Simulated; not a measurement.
# Ba_Zn (−1) in a 72-atom cell of ZnO (P6_3mc), part 2 of 2

One charge state (−1) of a substitutional impurity in ZnO (P6_3mc), run in a cell of 72 host atoms with 1 Zn taken out and 1 Ba put in.

Plane-wave PAW DFT, r2SCAN; relaxation and single points of a defect supercell at fixed charge in a uniform background.

So far: Starting point; Geometry, r2SCAN.

## 3. Single point on the relaxed structure

Level of this step: plane-wave PAW DFT, r2SCAN; single point of a charged defect supercell on the structure relaxed with r2SCAN; PAW set soft_1.

Defect states can disperse in a cell of this size, so the energy is taken again at a 2×2×2 shifted mesh, on the relaxed structure. This run also reports how far each state near the gap is spread, and the spin density at the nuclei.

The sampling is now a 2×2×2 shifted mesh.

qm1_M1.point/input.yaml reads:

```yaml
crystal:
  checkpoint: "../qm1_M1.relax.run"
  host: checkpoint
total_charge: -1
basis:
  ecutwfc: 500
  xc_grid: 2
hamiltonian:
  xc: r2scan
  pseudopotentials: { kind: paw, paw: { folder: soft_1 } }
kpoints:
  mp_grid: { grid: [2, 2, 2], shift: [0.5, 0.5, 0.5] }
magnetization:
  spin_polarized: true
  initial_magnetization: 1
  spin_locking: { lock_magnetization: hard }
scf:
  occupations: { method: fermi_dirac, width: 0.01 }
  max_iter: 100
output:
  forces: true
  eigenvalues: true
  charged_corrections:
    epsilon: [5.3, 5.3, 5.34]
    static_epsilon: [10.07, 10.07, 10.93]
    defect_position: [0.444444, 0.555556, 0.500209]
  eigenstates: { localisation: true }
  populations: true
  efg: {}
  band_densities: [{ bands: [v1, v1] }, { bands: [c1, c1] }]
  write_density: true
  write_potential: true
  volumetric_format: npy
checkpoint:
  read: "../qm1_M1.relax.run"
  write: "../qm1_M1.point.run"
  compress: false
  write_wavefunctions: false
  write_every: 100000
```

Command:

```bash
$ dft run input.yaml --threads 4 --pin off --max-ram 15073MiB --backend cpu --events-out ev --progress --plain --runs-dir out
```

Numbers of over 12 decimals in the logs are rounded to 6 here.

The log of the run:

```text
[...]
crystal.checkpoint: the structure is that of <dir>, a `relax` run, at its step 7: its result, under r2scan at a charge of -1 e; 72 atoms read, 0 with a starting moment; crystal.structure_sha256 for this input is
Ba: output.efg is read without spin–orbit coupling, which moves field gradients at and beside such atoms by some per cent and up to a factor of two; PAW files take it under magnetization.noncollinear and magnetization.spin_orbit
[...]
Crystal: 72 atoms, lattice volume = 850.248 Å³
Basis set: ecut = 500 eV, 21561 PW (Γ), exchange–correlation on 144×144×160 points (8 copies of the dense FFT grid, shifted against one another)
Bands: 396, of which v1, the nominal top of the filled ones, is band 324 counted from 1 (323 counted from 0)
Symmetry: 1 space group operations
[...]
k-points: 4 of 8 (time reversal used)
[...]
Stability of the state it starts from, as read at its close in the collinear treatment: not read, because the mixer in use, unlike msr1, does not test its closes by its own steps (another_mixer); its run was given moments
Starting moments: Σ|m| = 1 μB on 72 of 72 sites; this step starts from the density that it was given
[...]
SCF iter   9: F=-142847.596667 eV  HF=-142847.596667 eV  |F-HF|=7.86e-10  |Δ(HF+E_count)|=   8.70e-9  Δρ=1.53e-6 (↑1.53e-6 ↓1.45e-6)  dr2=5.15e-8  dr2_τ=6.42e-10  dr2_m=5.88e-10  M=1.000 μB ∫|m|=1.029 μB  ethr=1.55e-11  ⟨swp⟩=9.6  Hψ=18297  notcnv=0
SCF 1 converged in 9 iterations: F = -142847.596667 eV  dr2 = 5.15e-8
[...]
this state was not tested for a lower state beside it, because the mixer in use, unlike msr1, does not test its closes by its own steps (another_mixer; see scf.mixing.algorithm and scf.lower_state_search)
SCF converged after 9 iterations
Magnetization: 1.0000 μB (324.0000 up, 323.0000 down)
Absolute magnetization: 1.0430 μB (∫|ρ↑−ρ↓|, with the PAW one-centre terms)
[...]
Per-site moments (μB) at R_I (Å): [(0.00199565, 0.806723), (0.00187917, 0.805715), (0.010536, 0.812329), [... 69 left out ...]
Free energy (F): -142847.596667 eV
[...]
Internal energy: -142847.596667 eV  (E = F + TS)
E sigma→0 (E₀):  -142847.596667 eV
Fermi energy:    9.612215 (↑ 10.261752, ↓ 8.272518) eV
[...]
--- Forces (eV/Å), atoms counted from 1 ---
  atom   1  Zn    -0.00852754     0.00834531     0.00009821
  atom   2  Zn     0.01162307     0.00317935     0.00465066
  [... 8 atoms left out ...]
  atom  11  O      0.01705040    -0.01641011     0.01938513
  [... 18 atoms left out ...]
  atom  30  Zn     0.00959752     0.00204648     0.01555594
  [... 4 atoms left out ...]
  atom  35  O      0.00654158    -0.01364796    -0.01565174
  atom  36  O      0.00019604     0.00196482    -0.00906892
  [... 1 atom left out ...]
  atom  38  Ba    -0.02568117     0.02339292    -0.05170817
  [... 1 atom left out ...]
  atom  40  O      0.00435910    -0.00005182     0.03366133
  [... 2 atoms left out ...]
  atom  43  O      0.01490640    -0.01071040     0.02186876
  [... 2 atoms left out ...]
  atom  46  Zn     0.00544146     0.00181255     0.01405181
  [... 15 atoms left out ...]
  atom  62  Zn    -0.00152302    -0.00826555     0.01339304
  [... 7 atoms left out ...]
  atom  70  Zn    -0.00615057    -0.02653765     0.00910504
  [... 2 atoms left out ...]
  max |Σ_I F_I| component: 1.20e-3 eV/Å
--- PAW observables at the nuclei: V_zz in 10²¹ V/m², potentials from the cell's mean, atoms counted from 1 ---
  [... 20 lines on atoms farther from the defect left out ...]
  atom  11  O  V_zz =    -7.758948   η = 0.0282   by run symmetry: allowed
            electrostatic potential = -625.113656 V   contact ρ = 2155.451111 e/Å³   contact ρ_s (e/Å³): all electrons +0.230209, valence +0.231291
  [... 36 lines on atoms farther from the defect left out ...]
  atom  30  Zn V_zz =    -2.402444   η = 0.7065   by run symmetry: allowed
[...]
atom  35  O  V_zz =    -7.715677   η = 0.0209   by run symmetry: allowed
[...]
atom  36  O  V_zz =    -1.309836   η = 0.1216   by run symmetry: allowed
[...]
atom  38  Ba V_zz =    -7.505771   η = 0.0324   by run symmetry: allowed
[...]
atom  40  O  V_zz =    -7.511582   η = 0.0209   by run symmetry: allowed
[...]
atom  43  O  V_zz =    -7.756196   η = 0.0285   by run symmetry: allowed
[...]
atom  46  Zn V_zz =    -2.399058   η = 0.7088   by run symmetry: allowed
[...]
atom  62  Zn V_zz =    -2.403307   η = 0.6933   by run symmetry: allowed
[...]
atom  70  Zn V_zz =    -2.354638   η = 0.7807   by run symmetry: allowed
[...]
F Makov-Payne    = n/a  (the rows are of the electrons' constant alone; dft place-levels tells what screens the charge)
[...]
--- Band table (eV; the first three rows and the last of 8) ---
[...]
[... further k-points left out ...]
--- Löwdin populations: 72 sites ---
  site symbol       q [e]    m [muB]
     0     Zn     10.5332     0.0163
     1     Zn     10.5332     0.0167
  [... 8 atoms left out ...]
    10      O      7.3513     0.0088
  [... 18 atoms left out ...]
    29     Zn     10.5309     0.0125
  [... 4 atoms left out ...]
    34      O      7.3517     0.0084
    35      O      7.3126     0.0104
  [... 1 atom left out ...]
    37     Ba      8.2534     0.0338
  [... 1 atom left out ...]
    39      O      7.3480     0.0107
  [... 2 atoms left out ...]
    42      O      7.3512     0.0088
  [... 2 atoms left out ...]
    45     Zn     10.5314     0.0132
  [... 15 atoms left out ...]
    61     Zn     10.5306     0.0125
  [... 7 atoms left out ...]
    69     Zn     10.5325     0.0140
  [... 2 atoms left out ...]
  spilling = 0.009702 (of n_electrons = 647.000000)
--- Band densities, each state counted as filled ---
  window                                       electrons  max residual (eV)  cut levels
  bands: [v1, v1]                    1.000000 + 1.000000             2.0e-4           0
  bands: [c1, c1]                    1.000000 + 1.000000             1.9e-4           0
```

Run time: 6.3 min. Hardware: 4 threads of Arm Neoverse V2, shared host; peak memory 8.1 GiB.

Reading the cycles: dr2 is the Hartree energy of the density residual (eV), the measure of convergence; HF is the Harris–Foulkes estimate of the energy, which meets the free energy F at convergence.

Under r2SCAN at a 2×2×2 shifted mesh the largest force component on this structure is 0.05 eV/Å.

States next to the filling edge at the first k-point, on the run's own zero (eigenstates.tsv). The participation number counts the atoms that a state is spread over, of 72; bands count from 0.

```csv
spin,band,energy (eV),occupation,participation,largest share on,share
down,317,6.837,1.00,50.4,O39,0.04
down,318,6.872,1.00,46.8,O43,0.06
down,319,6.930,1.00,31.2,O11,0.09
down,320,6.978,1.00,38.8,O35,0.08
down,321,7.032,1.00,31.9,O43,0.09
down,322,7.100,1.00,44.8,O35,0.05
down,323,9.929,0.00,69.2,O24,0.02
down,324,10.748,0.00,57.8,Zn29,0.03
down,325,10.886,0.00,58.0,Zn13,0.03
down,326,11.090,0.00,67.4,O20,0.02
down,327,11.681,0.00,57.5,O32,0.03
up,318,6.856,1.00,46.3,O43,0.06
up,319,6.913,1.00,31.3,O11,0.09
up,320,6.962,1.00,38.2,O35,0.09
up,321,7.015,1.00,31.8,O43,0.09
up,322,7.085,1.00,44.5,O35,0.05
up,323,9.884,1.00,69.0,O24,0.02
up,324,10.703,0.00,57.7,Zn29,0.03
up,325,10.844,0.00,58.0,Zn13,0.03
up,326,11.048,0.00,67.2,O20,0.02
up,327,11.640,0.00,57.4,O32,0.03
up,328,11.747,0.00,58.4,O8,0.03
```

Löwdin populations of the atoms near the centre, and their excess over far atoms of the same element, which can also hold differences between inequivalent host sites (the log counts sites from 0):

```csv
atom,distance from the centre (Å),electrons,excess
Ba38,0.13,8.253,-
O43,2.36,7.351,0.024
O11,2.36,7.351,0.024
O35,2.36,7.352,0.025
O40,2.60,7.348,0.021
O36,3.19,7.313,-0.014
Zn46,3.29,10.531,-0.003
Zn70,3.29,10.533,-0.002
```

The atoms' spheres hold 0.43 of the 1 μB, none over 0.02 μB.

Contact couplings A = (2/3) μ0 ge μB gN μN ρs / (2S h), for each element's most abundant magnetic isotope:

```csv
atom,isotope,distance from the centre (Å),contact spin density (e/Å³),A (MHz)
Ba38,137Ba,0.13,1.49,110.6
O24,17O,5.93,0.629,-56.5
O72,17O,3.76,0.579,-52.0
O8,17O,3.76,0.579,-52.0
O16,17O,3.77,0.561,-50.4
O48,17O,3.76,0.561,-50.4
O64,17O,3.76,0.539,-48.4
O32,17O,3.76,0.538,-48.3
O71,17O,5.89,0.526,-47.2
O7,17O,5.90,0.526,-47.2
```

Spin density in the ac plane at fractional y = 0.556, through the centre, with atoms of Zn and O and Ba within 0.45 Å of it.

Values in units of 1e-2 e/Å³, 13 rows by 16 columns, each cell a mean:
```
 0.1  0.1  0.1  0.0  0.0  0.0  0.0  0.0  0.1  0.0  0.0  0.1  0.0  0.1  0.0  0.0
 0.1  0.2  0.2  0.1  0.1  0.0  0.0  0.0  0.0  0.0  0.1  0.1  0.2  0.1  0.1  0.0
 0.1  0.0  0.1  0.1  0.2  0.0  0.4  0.8  0.1  0.1  0.2  0.1  0.0  0.1  0.2  0.2
 0.1  1.1  0.8  0.0  0.1  0.1  0.3  0.6  0.1  0.1  0.1  0.2  1.4  0.4  0.1  0.2
 0.0  0.6  0.5  0.0  0.1  0.1  0.0  0.0  0.0  0.1  0.1  0.1  0.7  0.2  0.1  0.1
 0.1  0.0  0.1  0.2  0.1  0.0  0.1  0.1  0.0  0.1  0.1  0.1  0.0  0.1  0.2  0.2
 0.1 -0.1  0.0  0.1  0.1  0.0  0.1  0.0  0.0  0.0  0.1  0.1 -0.1  0.0  0.1  0.0
 0.0  0.1  0.1  0.0  0.0  0.0  0.0  0.0  0.0  0.0  0.0  0.0  0.1  0.1  0.0  0.0
 0.1  0.1  0.1  0.1  0.1  0.1  0.0  0.0  0.1  0.1  0.1  0.1  0.1  0.1  0.1  0.1
 0.1  0.2  0.1  0.1  0.2  0.1  0.1  0.2  0.0  0.1  0.1  0.0  0.2  0.1  0.1  0.2
 0.1  1.2  0.7  0.0  0.1  0.0  0.7  1.5  0.2  0.1  0.1  0.1  1.3  0.6  0.0  0.1
 0.0  0.1  0.1  0.1  0.1  0.1  0.1  0.1  0.0  0.1  0.1  0.0  0.1  0.1  0.1  0.1
 0.1 -0.1  0.0  0.1  0.1  0.1  0.0  0.0  0.1  0.1  0.1  0.1 -0.1  0.1  0.1  0.1
```
Columns run along a (9.7 Å), rows up along c (10.4 Å). Atoms in or near the plane, at fractional coordinates: Zn at (0.11, 0.00), O at (0.11, 0.19), Zn at (0.10, 0.50), O at (0.11, 0.69), Zn at (0.44, 0.00), O at (0.44, 0.19), Ba at (0.44, 0.51), O at (0.44, 0.75), Zn at (0.78, 0.00), O at (0.78, 0.19), Zn at (0.78, 0.50), O at (0.77, 0.69).

Electrostatic potential energy in the ac plane at fractional y = 0.556, through the centre, with atoms of Zn and O and Ba within 0.45 Å of it. With pseudopotentials it is smooth inside the atoms' cores, unlike the true potential.

Ten even steps from '_' (-52 eV) to '@' (12 eV), each cell a mean:
```
%%==____::##@@@@@@%%==____::**@@@@@@@@++..__::**@@@@@@
@@##++++##@@@@@@@@@@%%++++**%%@@@@@@@@%%**++**%%@@@@@@
@@@@@@@@@@@@@@@@@@@@@@@@@@@@@@@@@@@@@@@@@@@@@@@@@@@@@@
@@@@@@@@@@@@@@@@@@@@@@@@@@@@@@@@@@@@@@@@@@@@@@@@@@@@@@
@@@@@@@@@@@@@@%%@@@@@@****%%@@@@@@@@@@@@@@@@@@@@@@@@@@
@@@@%%%%@@@@%%%%%%@@##--::==%%@@%%%%@@@@%%%%@@@@%%%%%%
@@##==--++@@@@@@@@@@##==--++@@@@@@@@@@##==--**@@@@%%%%
@@##--::==%%@@@@@@@@@@%%%%@@@@@@@@@@@@**--::++@@@@@@@@
@@@@**++##@@@@@@@@@@@@%%%%@@@@@@@@@@@@%%**++%%@@@@@@@@
@@@@%%%%@@@@@@@@@@%%##++==**##@@@@@@@@@@%%%%%%@@@@@@@@
@@**--::++%%@@@@@@##--____..++%%@@@@@@##--::==##@@@@@@
##::____..##@@@@%%**::______==##@@@@%%==______++@@@@@@
%%--____::##@@@@@@##--..__::++%%@@@@@@++..__..**@@@@@@
@@##++++##@@@@@@@@%%##++++**%%@@@@@@@@%%**++**%%@@@@@@
@@@@@@@@@@@@@@@@@@@@@@%%%%@@@@@@@@@@@@@@@@@@@@@@@@@@@@
@@@@@@@@@@@@@@@@@@@@@@@@@@@@@@@@@@@@@@@@@@@@@@@@@@@@@@
@@@@@@@@@@@@@@@@@@@@@@@@@@@@@@@@@@@@@@@@@@@@@@@@@@@@@@
@@@@%%%%@@@@@@%%%%@@@@%%##@@@@@@%%%%@@@@@@%%@@@@@@%%%%
@@##==--**@@@@%%%%@@##----++%%@@%%%%@@%%==--++%%@@%%%%
@@**::::==@@@@@@@@@@##--::==%%@@@@@@@@##--::==%%@@@@@@
@@%%**++##@@@@@@@@@@@@##**%%@@@@@@@@@@@@**++##@@@@@@@@
@@@@%%%%@@@@@@@@@@@@@@%%%%@@@@@@@@@@@@@@%%##%%@@@@@@@@
@@**--::++%%@@@@@@@@**--::++%%@@@@@@@@##--::==##@@@@@@
##::____..##@@@@@@%%--____..**@@@@@@%%==______++@@@@@@
```
Columns run along a (9.7 Å; values clipped at the 3rd and 97th percentile), rows up along c (10.4 Å). Atoms in or near the plane, at fractional coordinates: Zn at (0.11, 0.00), O at (0.11, 0.19), Zn at (0.10, 0.50), O at (0.11, 0.69), Zn at (0.44, 0.00), O at (0.44, 0.19), Ba at (0.44, 0.51), O at (0.44, 0.75), Zn at (0.78, 0.00), O at (0.78, 0.19), Zn at (0.78, 0.50), O at (0.77, 0.69).

Valence density in the ac plane at fractional y = 0.556, through the centre, with atoms of Zn and O and Ba within 0.45 Å of it. It is the smooth field of the valence electrons, not physical close to the nuclei.

Ten steps, logarithmic in the rise over the least value, from '0' (0 e/Å³) to '9' (30 e/Å³), each cell a mean:
```
147851111137852111136862111
112211111012321111112321111
000000000000000000000000010
000000000001110000000000000
000000000124431000000000000
112321111136652111112321111
135642100135642100135642111
136652000013321000146652100
024431000001110000124431000
012210000123321000012210000
025531000233333100024531000
159952001232233100137973100
148851000233332100136862111
113321100123321000112321111
000000000001100000000000000
000000000000000000000000000
000000000000000000000000000
112221111113321011112321111
135542111135642111135642111
146652100136652100136653100
124431000023431000024431000
012210000011210000012211000
025531000024531000024531000
159962100138962100138973100
```
Columns run along a (9.7 Å), rows up along c (10.4 Å). Atoms in or near the plane, at fractional coordinates: Zn at (0.11, 0.00), O at (0.11, 0.19), Zn at (0.10, 0.50), O at (0.11, 0.69), Zn at (0.44, 0.00), O at (0.44, 0.19), Ba at (0.44, 0.51), O at (0.44, 0.75), Zn at (0.78, 0.00), O at (0.78, 0.19), Zn at (0.78, 0.50), O at (0.77, 0.69).

From the caveats of place-levels on the r2SCAN run of this state at a 2×2×2 shifted mesh, each cut to its opening words:

- charge −1 (1 μB): it parts from the run at its places by a charge that spreads by about 2.9 Å along one vector (1.5 Å or more is wide), by its potential at epsilon [5.3, 5.3, [...]
- charge −1 (1 μB): a band-filling correction moves a carrier to the host's band edge, which changes its energy by -1.237 eV
- charge −1 (1 μB): its displacements don't fall off away from the defect: farther atoms stand 0.047 Å off the host's places
- charge −1 (1 μB): its moments are held at its close (magnetization.spin_locking), by a field of 0.272 eV a Bohr magneton, and its energy and levels are of the state that this [...]
- charge −1 (1 μB): flagged: stability check not made

## 4. Results

```
charge                                                                 : −1
total moment                                                           : 1.00 μB, locked in the input
energy gained in the first finished relaxation of this state as set up : 7.11 eV, from the randomly displaced start
largest displacement from the ideal sites                              : 0.62 Å
neighbours of Ba38                                                     : O 2.41, O 2.41, O 2.41, O 2.47, Zn 3.29, Zn 3.29, Zn 3.29, Zn 3.30, Zn 3.30, Zn 3.30, Zn 3.30, Zn 3.30, Zn 3.30, O 3.32 Å
move of Ba38 off its site                                              : 0.13 Å
states at the filling edge                                             : highest filled above lowest empty
```

**Reading.** At charge −1 the cell relaxes by 7.11 eV from its start (a figure that depends in part on that start) in its first finished relaxation; after the last one (r2SCAN) atoms stand up to 0.62 Å from the ideal sites. place-levels (r2SCAN) holds charge −1 at 1 μB, and puts (0/−1) at 1.26 eV (with band filling) above the valence top, with a gap of 1.23 eV. The energy fell by 7.109 eV from the randomly displaced start; against the sites as typed, O40 ends farthest off, by 0.62 Å, once the mean shift is taken out. Against a neutral run at the same places, place-levels reads the difference in charge as wide (2.92 Å where it is widest against the cell, wide from 1.46 Å); the carrier so read can be that of either run. Under r2SCAN at a 2×2×2 shifted mesh, the highest filled level lies above the lowest empty one, over k-points or spin channels, under a smearing of 0.01 eV. Under r2SCAN at a 2×2×2 shifted mesh, the place-levels run that reads this state adds a band-filling term of -1.24 eV, which it does where it finds carriers beyond a band edge of the host. Under r2SCAN the spin or a carrier reads as spread out; as far as it is, those hyperfine couplings shrink as the cell grows and aren't those of a centre alone. What this leaves open: r2SCAN makes the gap too small and tends to spread out bound carriers; spin–orbit coupling, which can matter with heavy atoms, is left out.

[Logs are printed without paths, hosts, clocks, repeated set-up lines and the standing remarks that a program may print on its own settings, such as how far it seeks lower states.]

[Hosts, paths, dates, database ids (printed as entryN), source tags and the programs' standing remarks are cut or masked in the printed files.]

[A defect's name tells the site on which it was built; relaxed atoms can leave that site.]

[For some hosts the program warned that the k-mesh of the response run may be too coarse for force constants and the static dielectric constant; such warnings are not shown here.]
